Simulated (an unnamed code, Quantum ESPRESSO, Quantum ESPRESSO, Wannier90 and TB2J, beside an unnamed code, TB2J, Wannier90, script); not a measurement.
**TB2J couplings of LiVO2 against the force theorem without a model**

How far can couplings from a Wannier model of LiVO2 be trusted?

Main program and level: Quantum ESPRESSO, Wannier90 and TB2J, beside the unnamed code; PBE with U = 3.2 eV on V, plane waves, collinear spins.

This account leaves out most program logs.

In doubt: couplings from runs with rigid moments are approximate, which would bear on exchange couplings and what follows from them.

### 1. Starting point

It takes space group R-3m (No. 166, trigonal). Conventional cell: a = 2.837 Å, b = 2.837 Å, c = 14.773 Å, α = 90.00°, β = 90.00°, γ = 120.00°. Nearest to Li lie 6 O at 2.12 Å. V has 6 O at 1.98 Å nearest. Nearest to O lie 3 V at 1.98 Å and 3 Li at 2.12 Å. Farther neighbours and most contacts between anions are not listed.

The cell is taken from the Crystallography Open Database. 

### 2. The magnetic state

Isotropic couplings come from the two spin channels of a collinear state, so this run has no spin–orbit coupling. It also sets the energy scale for the windows.

Starting order: parallel moments.

scf.in reads:

```
&control
  calculation = 'scf', prefix = 'w', outdir = './tmp', pseudo_dir = './pseudo'
/
&system
  ibrav = 0, nat = 4, ntyp = 3
  ecutwfc = 85
  occupations = 'smearing', smearing = 'fd', degauss = 0.003675
  nbnd = 22
  nspin = 2
  starting_magnetization(2) = 0.231
/
&electrons
  conv_thr = 1e-09, mixing_beta = 0.4, mixing_mode = 'plain', electron_maxstep = 100
/
CELL_PARAMETERS angstrom
 1.41865000 0.81905796 4.92446667
 -1.41865000 0.81905796 4.92446667
 0.00000000 -1.63811592 4.92446667
ATOMIC_SPECIES
 Li 1.0 Li.upf
 V 1.0 V.upf
 O 1.0 O.upf
ATOMIC_POSITIONS crystal
 Li 0.00000000 0.00000000 0.00000000
 V 0.50000000 0.50000000 0.50000000
 O 0.24180000 0.24180000 0.24180000
 O 0.75820000 0.75820000 0.75820000
K_POINTS automatic
 12 12 12 0 0 0
HUBBARD ortho-atomic
 U V-3d 3.2
```

The run is started by

```console
$ OMP_NUM_THREADS=1 mpirun -n 4 pw.x -nk 4 -in scf.in > scf.out
```

On 4 MPI ranks of AMD EPYC 7R13 (Zen 3), shared host.

Numbers from this step:

```yaml
fermi_energy: 12.02 eV
magnetization: 2 μB
absolute_magnetization: 2.05 μB
```

Spin moment in the sphere by atom:

```csv
atom,spin moment in the sphere (μB)
Li1,0.00
V2,1.51
O3,0.02
O4,0.02
```

The run ends ferromagnetic, in the typed pattern.

### 3. Non-self-consistent run

This interface needs every point of a uniform mesh, without symmetry, and many empty states for the outer window.

nscf.in reads:

```
&control
  calculation = 'nscf', prefix = 'w', outdir = './tmp', pseudo_dir = './pseudo', verbosity = 'low'
/
&system
  ibrav = 0, nat = 4, ntyp = 3
  ecutwfc = 85
  occupations = 'smearing', smearing = 'fd', degauss = 0.003675
  nbnd = 28
  nspin = 2
  starting_magnetization(2) = 0.231
  nosym = .true., noinv = .true.
/
&electrons
  conv_thr = 1e-09, mixing_beta = 0.4, mixing_mode = 'plain', electron_maxstep = 100, diago_full_acc = .true.
/
CELL_PARAMETERS angstrom
 1.41865000 0.81905796 4.92446667
 -1.41865000 0.81905796 4.92446667
 0.00000000 -1.63811592 4.92446667
ATOMIC_SPECIES
 Li 1.0 Li.upf
 V 1.0 V.upf
 O 1.0 O.upf
ATOMIC_POSITIONS crystal
 Li 0.00000000 0.00000000 0.00000000
 V 0.50000000 0.50000000 0.50000000
 O 0.24180000 0.24180000 0.24180000
 O 0.75820000 0.75820000 0.75820000
K_POINTS crystal
216
 0.0000000000 0.0000000000 0.0000000000 0.00462963
 0.0000000000 0.0000000000 0.1666666667 0.00462963
 0.0000000000 0.0000000000 0.3333333333 0.00462963
 ... (the rest of the uniform mesh)
HUBBARD ortho-atomic
 U V-3d 3.2
```

The run is started by

```console
$ OMP_NUM_THREADS=1 mpirun -n 4 pw.x -nk 4 -in nscf.in > nscf.out
```

### 4. The interface to Wannier90, spin up

Overlaps and projections are written for Wannier90; the same call with spin_component = 'down' serves the other channel.

pw2wan.in reads:

```
&inputpp
  outdir = './tmp', prefix = 'w', seedname = 'w_up'
  write_mmn = .true., write_amn = .true., spin_component = 'up'
/
```

The run is started by

```console
$ OMP_NUM_THREADS=1 mpirun -n 4 pw2wannier90.x -in pw2wan.in > pw2wannier90_up.out
```

Hardware: 4 MPI ranks.

### 5. Subspace and localisation, spin up

Wannier90 first disentangles the subspace, then fixes the gauge.

w_up.win reads:

```
num_wann = 14
num_bands = 23
exclude_bands = 1-5
dis_win_max = 32.08
dis_froz_max = 15.02
dis_num_iter = 200
dis_conv_tol = 1e-7
dis_mix_ratio = 0.8
num_iter = 100
conv_tol = 1e-6
conv_window = 4
num_print_cycles = 50
guiding_centres = true
write_hr = true
write_xyz = true
begin projections
f=0.500000,0.500000,0.500000:s;d
f=0.241800,0.241800,0.241800:s;p
f=0.758200,0.758200,0.758200:s;p
end projections
begin unit_cell_cart
ang
 1.41865000 0.81905796 4.92446667
 -1.41865000 0.81905796 4.92446667
 0.00000000 -1.63811592 4.92446667
end unit_cell_cart
begin atoms_frac
Li 0.00000000 0.00000000 0.00000000
V 0.50000000 0.50000000 0.50000000
O 0.24180000 0.24180000 0.24180000
O 0.75820000 0.75820000 0.75820000
end atoms_frac
mp_grid = 6 6 6
begin kpoints
 0.0000000000 0.0000000000 0.0000000000
 0.0000000000 0.0000000000 0.1666666667
 0.0000000000 0.0000000000 0.3333333333
 ... (the rest of the uniform mesh)
end kpoints
```

The run is started by

```console
$ OMP_NUM_THREADS=1 mpirun -n 4 wannier90.x w_up > wannier90_up.out
```

This step gave:

```yaml
gauge_invariant_spread: 8.716 Å²
diagonal_spread: 0.001492 Å²
off_diagonal_spread: 1.270 Å²
total_spread: 9.988 Å²
```

Interpolated by postw90 (geninterp) along a path through the zone, the model misses the run's bands near the Fermi energy by 1.5 meV r.m.s. (7 meV at most).

### 6. Subspace and localisation, spin down

w_dn.win is the same file as w_up.win; the overlaps are those of the other spin channel.

The run is started by

```console
$ OMP_NUM_THREADS=1 mpirun -n 4 wannier90.x w_dn > wannier90_dn.out
```

Hardware: 4 MPI ranks.

Read from the output:

```
gauge-invariant spread : 8.862 Å²
diagonal spread        : 0.001372 Å²
off-diagonal spread    : 1.221 Å²
total spread           : 10.09 Å²
```

Interpolated by postw90 (geninterp) along a path through the zone, the model misses the run's bands near the Fermi energy by 0.4 meV r.m.s. (0.7 meV at most).

### 7. Couplings by TB2J, mesh 7×7×7

TB2J builds Green's functions from the two spin models and rotates the on-site exchange splitting of each magnetic atom.

The run is started by

```console
$ OMP_NUM_THREADS=1 wann2J.py --posfile POSCAR --efermi 12.0225 --kmesh 7 7 7 --elements V --prefix_up w_up --prefix_down w_dn --emin -21.7 --nz 60 --rcut 8 --np 1 --output_path TB2J_results > tb2j.out
```

exchange.out, its first lines:

```text
==========================================================================================
Information:
Exchange parameters generated by TB2J 0.9.22
 Input from collinear Wannier90 data.
 Tight binding data from ./.
 Prefix of wannier function files:w_up and w_dn.
Warning: Please check if the noise level of Wannier function Hamiltonian to make sure it is much smaller than the exchange values.

Wannier90 WS interpolation: global ndegen Wigner-Seitz weights (scheme 1).

==========================================================================================
Cell (Angstrom):
1.41865000  0.81905796  4.92446667
-1.41865000  0.81905796  4.92446667
0.00000000  -1.63811592  4.92446667

==========================================================================================
Atoms:
(Note: charge and magmoms only count the wannier functions.)
Atom number        x             y             z       w_charge  w_magmom
Li1             0.00000000    0.00000000    0.00000000    0.0000    0.0000
V1              0.00000000   -0.00000000    7.38670000    3.2757    1.9954
O1             -0.00000000   -0.00000000    3.57220812    7.3621    0.0023
O2             -0.00000000   -0.00000000   11.20119188    7.3621    0.0023
Total                                                    18.0000    2.0000

==========================================================================================
Orbitals used in decomposition:
The name of the orbitals for the decomposition:
V1 : ['orb_1', 'orb_2', 'orb_3', 'orb_4', 'orb_5', 'orb_6']

==========================================================================================
Exchange:
    i      j          R        J_iso(meV)          vector          distance(A)
----------------------------------------------------------------------------------------
   V1    V1    ( -1,   1,   0) -4.3299   (-2.837,  0.000,  0.000)  2.837
J_iso: -4.3299
Combined J tensor (meV) [J = Jiso*I + DMI_antisymmetric + Jani_symmetric]:
[[-4.33  0.    0.  ]
 [ 0.   -4.33  0.  ]
 [ 0.    0.   -4.33]]
----------------------------------------------------------------------------------------
   V1    V1    (  1,  -1,   0) -4.3299   ( 2.837,  0.000,  0.000)  2.837
J_iso: -4.3299
Combined J tensor (meV) [J = Jiso*I + DMI_antisymmetric + Jani_symmetric]:
[[-4.33  0.    0.  ]
 [ 0.   -4.33  0.  ]
 [ 0.    0.   -4.33]]
----------------------------------------------------------------------------------------
   V1    V1    ( -1,   0,   1) -4.3293   (-1.419, -2.457,  0.000)  2.837
J_iso: -4.3293
Combined J tensor (meV) [J = Jiso*I + DMI_antisymmetric + Jani_symmetric]:
[[-4.329  0.     0.   ]
 [ 0.    -4.329  0.   ]
 [ 0.     0.    -4.329]]
----------------------------------------------------------------------------------------
   V1    V1    (  0,  -1,   1) -4.3293   ( 1.419, -2.457,  0.000)  2.837
J_iso: -4.3293
Combined J tensor (meV) [J = Jiso*I + DMI_antisymmetric + Jani_symmetric]:
[[-4.329  0.     0.   ]
```

### 8. Couplings by TB2J, mesh 9×9×9

A finer mesh tests the convergence of the sums.

The run is started by

```console
$ OMP_NUM_THREADS=1 wann2J.py --posfile POSCAR --efermi 12.0225 --kmesh 9 9 9 --elements V --prefix_up w_up --prefix_down w_dn --emin -21.7 --nz 60 --rcut 8 --np 1 --output_path TB2J_results > tb2j.out
```

From the coarser to the finer mesh the mean of the nearest shell goes from -4.33 to -4.31 meV.

### 9. The force theorem without a model

The same theorem can be summed over the plane-wave states with the whole exchange field, which needs no model and serves as the reference.

input.yaml reads:

```yaml
crystal:
  lattice:
    - [1.41865, 0.8190579594, 4.9244666667]
    - [-1.41865, 0.8190579594, 4.9244666667]
    - [0.0, -1.6381159188, 4.9244666667]
  atoms:
    - { symbol: Li, position: [0.0, 0.0, 0.0] }
    - { symbol: V, position: [0.5, 0.5, 0.5], spin: 2.0 }
    - { symbol: O, position: [0.2418, 0.2418, 0.2418] }
    - { symbol: O, position: [0.7582, 0.7582, 0.7582] }
magnetization:
  spin_polarized: true
kpoints:
  mp_grid: { grid: [12, 12, 12] }
scf:
  occupations: { method: fermi_dirac, width: 0.1 }
  max_iter: 120
hamiltonian:
  xc: pbe
  hubbard: { sites: [{ species: V, l: d, u_eff: 3.2 }] }
  pseudopotentials: { kind: paw, paw: { folder: soft_1 } }
output:
  eigenstates:
    nscf_kmesh: { grid: [10, 10, 10] }
    top_band: c42
    exchange_couplings: { magnetic: [{ species: V }], moments: rigid }
```

The run is started by

```console
$ dft run input.yaml --threads 4 --pin off --max-ram 8192MiB --backend cpu --events-out ev --progress --plain --runs-dir out
```

It took 35 s on 4 threads; peak memory 1.9 GiB; 2.2 min of CPU time.

Both sets by shell (meV; means, or a range where the pairs of a shell differ clearly):

```csv
pair,distance (Å),pairs,TB2J,without a model
V-V,2.837,6,-4.31,-4.59
V-V,4.914,6,-0.739,-0.647
V-V,5.190,6,-0.0639,-0.0567
V-V,5.675,6,-0.554,-0.446
V-V,5.915,6,-0.0102,-0.0188
V-V,6.560,12,-0.00667,-0.00599
V-V,7.507,12,0.0103,0.00775
```

### 10. Summary of results

| Property | Result |
| --- | --- |
| J of V-V at 2.837 Å, TB2J (E = −Σ J e·e, ordered pairs) | -4.31 meV |
| J of V-V at 2.837 Å, without a model | -4.59 meV |
| r.m.s. difference over the listed pairs | 6.7 % of the reference |

**Reading.** For the strongest shell of the reference, V-V at 2.837 Å, TB2J gives -4.31 meV and the sum without a model -4.59 meV; over all listed pairs the two differ by 6.7 % of the reference (r.m.s.). That is under the 25 % taken as the bar, though single shells miss by more. TB2J takes the on-site part of the exchange splitting and leaves out spin-dependent hoppings, so its couplings hang on the Wannier functions. The reference is free of that choice, but its convergence in the mesh wasn't tested. Potentials (norm-conserving and PAW), meshes and smearings (0.05 and 0.1 eV) differ too, and the largest site moments are 1.51 and 1.50 μB. Summed over the listed shells with the signs of this state, the reference couplings are negative, so they speak against it. Both rotate rigid moments at a frozen potential, which can miss size and sign. The typed state was kept; it was not shown to be the lowest, and a real sample may order otherwise.

[Logs and program files are shortened in this print: banners, set-up blocks, solver, clock and traceback lines can be left out without a mark of their own.]

[Logs are printed without paths, hosts, clocks, repeated set-up lines and the standing remarks that a program may print on its own settings, such as how far it seeks lower states.]

[Hosts, paths, dates, database ids (printed as entryN), source tags and the programs' standing remarks are cut or masked in the printed files.]

[Where a cell is said to come from a database of computed structures, the database is the Materials Project.]

[Lattice constants of own cells that a recipe calls measured were typed without a cited source.]

[This study's Quantum ESPRESSO runs used version 7.5.]
